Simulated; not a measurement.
**Magnetic state of MnAlGe from several starts**

A self-consistent run ends on one state, which hangs on the start. Several orders of MnAlGe are therefore started and their energies compared.

Main program and level: unnamed code; r²SCAN; plane-wave spin-polarised DFT, collinear, default PAW files, self-consistent single point.

In doubt: warnings of the run leave room for a lower electronic state (step 3), so energies may not be the lowest and differences between runs may mislead.

### Step 1. Set-up

The structure is tetragonal, space group P4/nmm (No. 129). The conventional cell has a = 3.914 Å, b = 3.914 Å, c = 5.933 Å, α = 90.00°, β = 90.00°, γ = 90.00°. Nearest to Mn lie 4 Al at 2.54 Å and 4 Ge at 2.57 Å and 4 Mn at 2.77 Å. Nearest to Al lie 4 Mn at 2.54 Å and 5 Ge at 2.65 to 2.77 Å. Nearest to Ge lie 4 Mn at 2.57 Å and 5 Al at 2.65 to 2.77 Å. Farther neighbours are not listed.

As a file:

```cif
data_structure
_symmetry_space_group_name_H-M 'P4/nmm:1'
_symmetry_Int_Tables_number 129
_cell_length_a 3.9140
_cell_length_b 3.9140
_cell_length_c 5.9330
_cell_angle_alpha 90.000
_cell_angle_beta 90.000
_cell_angle_gamma 90.000
_cell_volume 90.89
loop_
_atom_site_label
_atom_site_type_symbol
_atom_site_symmetry_multiplicity
_atom_site_Wyckoff_symbol
_atom_site_fract_x
_atom_site_fract_y
_atom_site_fract_z
_atom_site_occupancy
Mn1 Mn 2 a 0.00000 0.00000 0.00000 1
Al1 Al 2 c 0.50000 0.00000 0.72700 1
Ge1 Ge 2 c 0.50000 0.00000 0.28000 1
```

### Step 2. Start 1: ferro ++

The density is converged from the given moments; the state reached depends on that start.

All moments start parallel, the simplest order.

input.yaml

```yaml
crystal:
  lattice:
    - [3.914, 0.0, 0.0]
    - [0.0, 3.914, 0.0]
    - [0.0, 0.0, 5.933]
  atoms:
    - { symbol: Mn, position: [0.0, 0.0, 0.0], spin: 3.5 }
    - { symbol: Mn, position: [0.5, 0.5, 0.0], spin: 3.5 }
    - { symbol: Al, position: [0.5, 0.0, 0.727] }
    - { symbol: Al, position: [0.0, 0.5, 0.273] }
    - { symbol: Ge, position: [0.5, 0.0, 0.28] }
    - { symbol: Ge, position: [0.0, 0.5, 0.72] }
magnetization:
  spin_polarized: true
kpoints:
  mp_grid: { grid: [10, 10, 6] }
hamiltonian:
  xc: r2scan
scf:
  occupations: { method: fermi_dirac, width: 0.15 }
checkpoint:
  write: ground.run
  compress: false
  write_wavefunctions: false
  write_every: 100000
```

Command:

```sh
$ dft run input.yaml --threads 4 --pin off --max-ram 8192MiB --backend cpu --events-out ev --progress --plain --runs-dir out
```

Numbers of over 12 decimals in the logs are rounded to 6 here.

The program printed:

```text
band count auto-derived: 44 (N_el = 64.0; filled up to band 32; 43 by the electrons, moments and atoms)
Engine: dft, aarch64-unknown-linux-gnu
Pseudopotentials: kind: paw
Pseudopotential: Mn, paw, valence charge 15, recommended cutoff 500 eV (meta_gga), Mn.paw
Pseudopotential: Al, paw, valence charge 3, recommended cutoff 500 eV (meta_gga), Al.paw
Pseudopotential: Ge, paw, valence charge 14, recommended cutoff 500 eV (meta_gga), Ge.paw
Functional definition: r2SCAN
  parameter k0 = 0.174
  parameter k1 = 0.065
  parameter a1 = 4.9479
  exchange = r2scan_x(k0 = k0, k1 = k1, a1 = a1)
  correlation = r2scan_c
Crystal: 6 atoms, lattice volume = 90.890 Å³
Basis set: ecut = 500 eV, 2285 PW (Γ), exchange–correlation on 120×120×180 points (64 copies of the dense FFT grid, shifted against one another)
Bands: 44, of which v1, the nominal top of the filled ones, is band 32 counted from 1 (31 counted from 0)
Symmetry: 16 space group operations
Space group: P4/nmm (ITA 129), of the structure as read, at distance tolerance 4.5e-5 Å
Magnetic group: BNS 129.411 (UNI 1071), of the structure as read, at distance tolerance 4.5e-5 Å
k-points: 84 of 600
Non-local potential: Mn, projectors of the file, l = 0: 3, l = 1: 2, l = 2: 3, l = 3: 1
Non-local potential: Al, projectors of the file, l = 0: 2, l = 1: 2, l = 2: 1
Non-local potential: Ge, projectors of the file, l = 0: 2, l = 1: 2, l = 2: 3, l = 3: 1
PAW form: soft (Blöchl's): semilocal exchange-correlation on the pseudo side does not see the compensation charge
PAW frozen core: Mn, regenerated for the run's functional (the file was generated under x = pbe(κ = 0.804, μ = 0.219515), c = pbe(β = 0.066725))
PAW frozen core: Al, regenerated for the run's functional (the file was generated under x = pbe(κ = 0.804, μ = 0.219515), c = pbe(β = 0.066725))
PAW frozen core: Ge, regenerated for the run's functional (the file was generated under x = pbe(κ = 0.804, μ = 0.219515), c = pbe(β = 0.066725))
PAW one-centre angular grid: Mn, 590 points (default); XC on 160 Gauss nodes
PAW one-centre angular grid: Al, 302 points (default); XC on 160 Gauss nodes
PAW one-centre angular grid: Ge, 590 points (default); XC on 160 Gauss nodes
Initial density: superposition of atomic densities (chi_scale 0.1, normalization cell)
Starting moments: Σ|m| = 7 μB on 2 of 6 sites
Initial wavefunctions: pseudopotential atomic-orbital guess
Functional: x = r2scan, c = r2scan; τ floored in thin density (d = 2e-4 eV/Å³)
SCF iter   1: F=—  HF=-17493.584621 eV  |F-HF|=—  |Δ(HF+E_count)|=         —  Δρ=2.20e-2 (↑2.20e-2 ↓2.18e-2)  dr2=2.23e0  dr2_τ=2.11e-2  dr2_m=7.74e-2  M=5.902 μB ∫|m|=6.792 μB  β_m=1.00  ethr=3.10e-3  ⟨swp⟩=6.6  Hψ=28928  notcnv=0
Mixer restart at iter 1: flushing history
preconditioner: auto → Kerker (q_TF=auto, 2.573 Å⁻¹)  [metal: Δε(μ)=0.026 eV  Ē_g=16.922 eV  σ=0.150 eV  W_gap=0.04  n_scr=28 (ndim 8)  ℏωp=27.0 eV  f_vac=0.000  D(μ)=2.83/eV (n_scr^D=20)]
spin=Collinear: Kerker preconditioning applied to the charge; magnetization (m = ρ↑ − ρ↓) channel mixes plain (no charge-response kernel on spin).
SCF iter   2: F=—  HF=-17494.180739 eV  |F-HF|=—  |Δ(HF+E_count)|=   5.96e-1  Δρ=1.55e-2 (↑1.50e-2 ↓1.55e-2)  dr2=2.21e0  dr2_τ=1.63e-3  dr2_m=1.19e-2  M=5.740 μB ∫|m|=6.915 μB  β_m=1.00  ethr=3.10e-3  ⟨swp⟩=2.0  Hψ=10469  notcnv=0  defer=168  κ⁻¹=1.0e0(r=1)
SCF iter   3: F=—  HF=-17494.579261 eV  |F-HF|=—  |Δ(HF+E_count)|=   3.99e-1  Δρ=1.44e-2 (↑1.36e-2 ↓1.44e-2)  dr2=2.16e0  dr2_τ=1.10e-3  dr2_m=2.07e-3  M=5.690 μB ∫|m|=6.890 μB  β_m=1.00  ethr=3.10e-3  ⟨swp⟩=2.0  Hψ=8412  notcnv=0  defer=168  κ⁻¹=2.1e-2(r=2)
SCF iter   4: F=—  HF=-17495.470022 eV  |F-HF|=—  |Δ(HF+E_count)|=   8.91e-1  Δρ=1.02e-2 (↑9.32e-3 ↓1.02e-2)  dr2=1.41e0  dr2_τ=4.67e-4  dr2_m=1.12e-3  M=5.534 μB ∫|m|=6.708 μB  β_m=1.00  ethr=3.10e-3  ⟨swp⟩=2.2  Hψ=9045  notcnv=1  defer=167  κ⁻¹=1.6e-2(r=3)
SCF iter   5: F=—  HF=-17494.512835 eV  |F-HF|=—  |Δ(HF+E_count)|=   9.57e-1  Δρ=9.89e-3 (↑9.89e-3 ↓9.12e-3)  dr2=1.55e-1  dr2_τ=3.47e-3  dr2_m=6.72e-4  M=5.013 μB ∫|m|=6.129 μB  β_m=1.00  ethr=2.20e-3  ⟨swp⟩=3.2  Hψ=14018  notcnv=0  defer=203  κ⁻¹=9.8e-4(r=4)
SCF iter   6: F=—  HF=-17495.462669 eV  |F-HF|=—  |Δ(HF+E_count)|=         —  Δρ=7.75e-3 (↑7.75e-3 ↓2.64e-3)  dr2=5.13e-2  dr2_τ=4.62e-4  dr2_m=1.54e-2  M=4.892 μB ∫|m|=6.060 μB  β_m=1.00  ethr=2.43e-4  ⟨swp⟩=2.1  Hψ=15457  notcnv=0  defer=232
Mixer restart at iter 6: flushing history
SCF iter   7: F=—  HF=-17495.540658 eV  |F-HF|=—  |Δ(HF+E_count)|=   7.80e-2  Δρ=5.89e-3 (↑5.89e-3 ↓2.49e-3)  dr2=6.36e-2  dr2_τ=2.81e-4  dr2_m=3.54e-3  M=4.843 μB ∫|m|=5.970 μB  β_m=1.00  ethr=8.01e-5  ⟨swp⟩=1.2  Hψ=7730  notcnv=0  defer=229  κ⁻¹=1.0e0(r=1)
SCF iter   8: F=—  HF=-17495.565617 eV  |F-HF|=—  |Δ(HF+E_count)|=   2.50e-2  Δρ=5.17e-3 (↑5.17e-3 ↓2.50e-3)  dr2=5.82e-2  dr2_τ=2.47e-4  dr2_m=2.16e-3  M=4.826 μB ∫|m|=5.949 μB  β_m=1.00  ethr=8.01e-5  ⟨swp⟩=1.0  Hψ=7408  notcnv=0  defer=229  κ⁻¹=4.7e-2(r=2)
[...]
SCF iter  11: F=—  HF=-17495.647969 eV  |F-HF|=—  |Δ(HF+E_count)|=   3.06e-3  Δρ=4.72e-4 (↑3.19e-4 ↓4.72e-4)  dr2=5.26e-4  dr2_τ=2.00e-6  dr2_m=1.88e-5  M=4.668 μB ∫|m|=5.772 μB  β_m=1.00  ethr=2.89e-6  ⟨swp⟩=2.0  Hψ=12834  notcnv=0  defer=192  κ⁻¹=1.9e-4(r=5)
SCF iter  12: F=—  HF=-17495.648582 eV  |F-HF|=—  |Δ(HF+E_count)|=   6.13e-4  Δρ=2.85e-4 (↑2.05e-4 ↓2.85e-4)  dr2=2.22e-4  dr2_τ=5.10e-7  dr2_m=7.39e-6  M=4.664 μB ∫|m|=5.767 μB  β_m=1.00  ethr=8.22e-7  ⟨swp⟩=2.0  Hψ=9406  notcnv=0  defer=192  κ⁻¹=1.7e-4(r=6)
SCF iter  13: F=—  HF=-17495.648902 eV  |F-HF|=—  |Δ(HF+E_count)|=   3.20e-4  Δρ=1.81e-4 (↑1.81e-4 ↓1.41e-4)  dr2=7.25e-5  dr2_τ=2.31e-7  dr2_m=1.93e-6  M=4.651 μB ∫|m|=5.750 μB  β_m=1.00  ethr=3.47e-7  ⟨swp⟩=2.0  Hψ=12863  notcnv=0  defer=192  κ⁻¹=7.0e-5(r=7)
SCF iter  14: F=—  HF=-17495.648948 eV  |F-HF|=—  |Δ(HF+E_count)|=   4.55e-5  Δρ=9.90e-5 (↑9.90e-5 ↓7.68e-5)  dr2=3.45e-5  dr2_τ=1.24e-7  dr2_m=2.86e-7  M=4.639 μB ∫|m|=5.736 μB  β_m=1.00  ethr=1.13e-7  ⟨swp⟩=2.2  Hψ=13157  notcnv=0  defer=190  κ⁻¹=3.2e-5(r=8)
SCF iter  15: F=—  HF=-17495.649061 eV  |F-HF|=—  |Δ(HF+E_count)|=   1.13e-4  Δρ=5.46e-5 (↑3.72e-5 ↓5.46e-5)  dr2=3.48e-6  dr2_τ=6.92e-8  dr2_m=6.17e-7  M=4.640 μB ∫|m|=5.736 μB  β_m=1.00  ethr=5.40e-8  ⟨swp⟩=2.0  Hψ=11493  notcnv=0  defer=190  κ⁻¹=1.4e-5(r=8)
SCF iter  16: F=—  HF=-17495.649082 eV  |F-HF|=—  |Δ(HF+E_count)|=   2.11e-5  Δρ=3.18e-5 (↑2.11e-5 ↓3.18e-5)  dr2=2.13e-6  dr2_τ=1.26e-8  dr2_m=5.36e-8  M=4.639 μB ∫|m|=5.735 μB  β_m=1.00  ethr=5.43e-9  ⟨swp⟩=2.0  Hψ=13093  notcnv=0  defer=190  κ⁻¹=7.0e-6(r=8)
SCF iter  17: F=—  HF=-17495.649083 eV  |F-HF|=—  |Δ(HF+E_count)|=   8.91e-7  Δρ=2.86e-5 (↑2.86e-5 ↓1.62e-5)  dr2=1.58e-6  dr2_τ=6.70e-9  dr2_m=5.53e-8  M=4.638 μB ∫|m|=5.734 μB  β_m=1.00  ethr=3.33e-9  ⟨swp⟩=2.1  Hψ=9894  notcnv=0  defer=190  κ⁻¹=8.4e-6(r=8)
SCF iter  18: F=—  HF=-17495.649084 eV  |F-HF|=—  |Δ(HF+E_count)|=   8.19e-7  Δρ=8.65e-6 (↑6.58e-6 ↓8.65e-6)  dr2=1.88e-7  dr2_τ=9.92e-10  dr2_m=8.17e-9  M=4.638 μB ∫|m|=5.734 μB  β_m=1.00  ethr=2.47e-9  ⟨swp⟩=2.0  Hψ=9850  notcnv=0  defer=190  κ⁻¹=1.7e-5(r=8)
SCF iter  19: F=—  HF=-17495.649084 eV  |F-HF|=—  |Δ(HF+E_count)|=   5.28e-8  Δρ=3.40e-6 (↑2.71e-6 ↓3.40e-6)  dr2=1.30e-8  dr2_τ=2.20e-10  dr2_m=1.94e-9  M=4.638 μB ∫|m|=5.733 μB  β_m=1.00  ethr=2.94e-10  ⟨swp⟩=2.0  Hψ=12883  notcnv=0  defer=190  κ⁻¹=1.4e-5(r=8)
SCF iter  20: F=-17495.649084 eV  HF=-17495.649084 eV  |F-HF|=1.83e-8  |Δ(HF+E_count)|=   1.54e-8  Δρ=3.28e-6 (↑2.37e-6 ↓3.28e-6)  dr2=3.77e-8  dr2_τ=1.88e-10  dr2_m=5.52e-10  M=4.638 μB ∫|m|=5.733 μB  ethr=2.04e-11  ⟨swp⟩=1.1  Hψ=21249  notcnv=0
SCF 1 converged in 20 iterations: F = -17495.649084 eV  dr2 = 3.77e-8
  greatest PAW one-centre occupation: 1.002 electrons in one spin orbital (limit 2), on the Mn atom at site 1 (counted from 0), in its partial waves of l = 1
this state was not tested for a lower state beside it, because the mixer in use, unlike msr1, does not test its closes by its own steps (another_mixer; see scf.mixing.algorithm and scf.lower_state_search)
SCF converged after 20 iterations
Magnetization: 4.6378 μB (34.3189 up, 29.6811 down)
Absolute magnetization: 5.7361 μB (∫|ρ↑−ρ↓|, with the PAW one-centre terms)
Spin contamination: 0.3403 ħ² per cell (⟨S²⟩ above its minimum at these occupations)
Per-site moments (μB) at R_I (Å): [(2.499625, 1.047889), (2.499625, 1.047889), (-0.063945, 1.047889), (-0.063945, 1.047889), (-0.090765, 1.058894), (-0.090765, 1.058894)]
Free energy (F): -17495.649084 eV
Harris-Foulkes:  -17495.649084 eV  (|F-HF|=1.83e-8)
Internal energy: -17495.468229 eV  (E = F + TS)
E sigma→0 (E₀):  -17495.558656 eV
Entropy (-TS):   -0.180855 eV (-30.143 meV/atom)
Fermi energy:    12.302563 eV
--- Per-component energies (eV) ---
  E_band       = -758.162281
  E_kinetic    = 887.503115
  E_local      = -10169.257546  (includes V_loc(G=0)·N_el)
  E_nonlocal   = 1348.653220
  E_hartree    = 4481.414229
  E_xc         = -434.551572
  E_vxc        = -526.666418  (∫ρ·V_xc dr)
  E_paw        = -7638.927542  (= ΣΔE_a)
  E_vpaw       = -1293.928334  (= ΣTr[D̂ρ^β])
  E_aug_tail   = 0.000021  (compensation charges beyond the density's cutoff)
  E_vtau       = 32.722014  (kinetic-family band-sum trace: ∫τ·v_τ [+ j·A + Jᵃ·Aᵃ] dr)
  E_ewald      = -5967.444322
  E_core_change = -2.857834  (= ΣΔE_core)
  E_smearing   = -0.180855  (= −TS)
  E_closure    = 0.000000  (closes the sum)
  Σ components = -17495.649084   (vs F -17495.649084, Δ=0.00e0)
```

Elapsed: 34 s, on 4 threads of Arm Neoverse V2, shared host; peak memory 1 GiB; 2.2 min of CPU time.

Site moment by atom:

```
atom  site moment (μB)
 Mn1              2.50
 Mn2              2.50
 Al3             -0.06
 Al4             -0.06
 Ge5             -0.09
 Ge6             -0.09
```

The run ends ferromagnetic, with moments up to 2.50 μB.

### Step 3. Order 2, typed as antiferro +−

Opposed moments come next; the k mesh has the same density, so that energies compare.

input.yaml: that of step 2 with these lines changed.

```diff
@@ -7,3 +7,3 @@
     - { symbol: Mn, position: [0.0, 0.0, 0.0], spin: 3.5 }
-    - { symbol: Mn, position: [0.5, 0.5, 0.0], spin: 3.5 }
+    - { symbol: Mn, position: [0.5, 0.5, 0.0], spin: -3.5 }
     - { symbol: Al, position: [0.5, 0.0, 0.727] }
```

The program printed:

```text
[...]
Crystal: 6 atoms, lattice volume = 90.890 Å³
Basis set: ecut = 500 eV, 2285 PW (Γ), exchange–correlation on 120×120×180 points (64 copies of the dense FFT grid, shifted against one another)
Bands: 44, of which v1, the nominal top of the filled ones, is band 32 counted from 1 (31 counted from 0)
Symmetry: 8 space group operations
[...]
k-points: 84 of 600 (time reversal used)
[...]
Starting moments: Σ|m| = 7 μB on 2 of 6 sites
Starting magnetic order: antiferromagnet; an inversion exchanges its spin sublattices: spin-degenerate at every k-point
[...]
SCF iter   1: F=—  HF=-17493.622110 eV  |F-HF|=—  |Δ(HF+E_count)|=         —  Δρ=2.14e-2 (↑2.14e-2 ↓2.14e-2)  dr2=2.11e0  dr2_τ=1.94e-2  dr2_m=4.57e-2  M=-0.000 μB ∫|m|=6.833 μB  β_m=0.30  ethr=3.10e-3  ⟨swp⟩=6.0  Hψ=28795  notcnv=0  defer=104
[...]
SCF iter  19: F=-17495.444217 eV  HF=-17495.444217 eV  |F-HF|=7.79e-9  |Δ(HF+E_count)|=   1.77e-8  Δρ=1.04e-6 (↑1.04e-6 ↓1.04e-6)  dr2=5.72e-9  dr2_τ=2.27e-11  dr2_m=2.30e-10  M=-0.000 μB ∫|m|=6.545 μB  ethr=1.14e-11  ⟨swp⟩=1.1  Hψ=21174  notcnv=0
SCF 1 converged in 19 iterations: F = -17495.444217 eV  dr2 = 5.72e-9
[...]
WARN: an SCF from ferromagnetic starting moments (-3.50, -3.50, 0.00, 0.00, 0.00, 0.00 Bohr magnetons, atom by atom) was not made, by what the run has read of turns of its moments that order reads lower: the deck asks for what bars it, or types moments that do (magnetization.spin_polarized, in the input reference, names some of the keys), or the run goes by scf.lower_state_search: light, the default, which as a rule tries one only behind a close that has lost an order of both signs, or on which an open d or half-filled 4f shell of a PAW file has lost a moment that was set nearer to Hund's than to what is left; [rest of the remark cut]
[...]
SCF converged after 19 iterations
Magnetization: -0.0000 μB (32.0000 up, 32.0000 down)
Absolute magnetization: 6.5523 μB (∫|ρ↑−ρ↓|, with the PAW one-centre terms)
[...]
Per-site moments (μB) at R_I (Å): [(2.849615, 1.047889), (-2.849615, 1.047889), (-1.2049786632204047e-9, 1.047889), (-1.204979089836239e-9, 1.047889), (1.8169297674648604e-9, 1.058894), (1.8169296550225825e-9, 1.058894)]
Free energy (F): -17495.444217 eV
[...]
Internal energy: -17495.226162 eV  (E = F + TS)
E sigma→0 (E₀):  -17495.335189 eV
Entropy (-TS):   -0.218055 eV (-36.342 meV/atom)
Fermi energy:    12.376106 eV
[...]
```

Wall time 54 s (4 threads); peak memory 1 GiB.

Site moment by atom:

```
atom  site moment (μB)
 Mn1              2.85
 Mn2             -2.85
 Al3              0.00
 Al4              0.00
 Ge5              0.00
 Ge6              0.00
```

The run ends antiferromagnetic, with moments up to 2.85 μB, 34.1 meV an atom above the first run in free energy.

### Step 4. Order 3, typed as antiferro q=(0,0,1/2) +−+−

Wavevectors q are in fractions of the reciprocal vectors of the first cell as typed.

The cell is doubled to 12 atoms to hold this order.

input.yaml, the sections that differ from step 3:

```yaml
crystal:
  lattice:
    - [3.914, 0.0, 0.0]
    - [0.0, 3.914, 0.0]
    - [0.0, 0.0, 11.866]
  atoms:
    - { symbol: Mn, position: [0.0, 0.0, 0.0], spin: 3.5 }
    - { symbol: Mn, position: [0.0, 0.0, 0.5], spin: -3.5 }
    - { symbol: Mn, position: [0.5, 0.5, 0.0], spin: 3.5 }
    - { symbol: Mn, position: [0.5, 0.5, 0.5], spin: -3.5 }
    - { symbol: Al, position: [0.5, 0.0, 0.3635] }
    - { symbol: Al, position: [0.5, 0.0, 0.8635] }
    - { symbol: Al, position: [0.0, 0.5, 0.1365] }
    - { symbol: Al, position: [0.0, 0.5, 0.6365] }
    - { symbol: Ge, position: [0.5, 0.0, 0.14] }
    - { symbol: Ge, position: [0.5, 0.0, 0.64] }
    - { symbol: Ge, position: [0.0, 0.5, 0.36] }
    - { symbol: Ge, position: [0.0, 0.5, 0.86] }
kpoints:
  mp_grid: { grid: [10, 10, 3] }
# magnetization, hamiltonian, scf, checkpoint: as in step 3
```

The program printed:

```text
[...]
Crystal: 12 atoms, lattice volume = 181.780 Å³
Basis set: ecut = 500 eV, 4595 PW (Γ), exchange–correlation on 120×120×360 points (64 copies of the dense FFT grid, shifted against one another)
Bands: 88, of which v1, the nominal top of the filled ones, is band 64 counted from 1 (63 counted from 0)
Symmetry: 16 space group operations
[...]
k-points: 42 of 300
[...]
Free energy (F): -34991.291925 eV
[...]
Internal energy: -34990.876219 eV  (E = F + TS)
E sigma→0 (E₀):  -34991.084072 eV
Entropy (-TS):   -0.415706 eV (-34.642 meV/atom)
Fermi energy:    12.284159 eV
[...]
[key lines of the parts left out:]
SCF converged after 22 iterations
Magnetization: 0.0000 μB (64.0000 up, 64.0000 down)
```

Run time: 49 s. Hardware: 4 threads; peak memory 1.8 GiB.

Site moment by atom:

```
atom  site moment (μB)
 Mn1              2.64
 Mn2             -2.64
 Mn3              2.64
 Mn4             -2.64
 Al5              0.03
 Al6             -0.03
 Al7             -0.03
 Al8              0.03
 Ge9             -0.06
Ge10              0.06
Ge11              0.06
Ge12             -0.06
```

The run ends antiferromagnetic, with moments up to 2.64 μB, 0.520 meV an atom above the first run in free energy.

(Continued in part 2 of 2.)

[Logs and program files are shortened in this print: banners, set-up blocks, solver, clock and traceback lines can be left out without a mark of their own.]

[Logs are printed without paths, hosts, clocks, repeated set-up lines and the standing remarks that a program may print on its own settings, such as how far it seeks lower states.]

[Hosts, paths, dates, database ids (printed as entryN), source tags and the programs' standing remarks are cut or masked in the printed files.]

[Where a cell is said to come from a database of computed structures, the database is the Materials Project.]
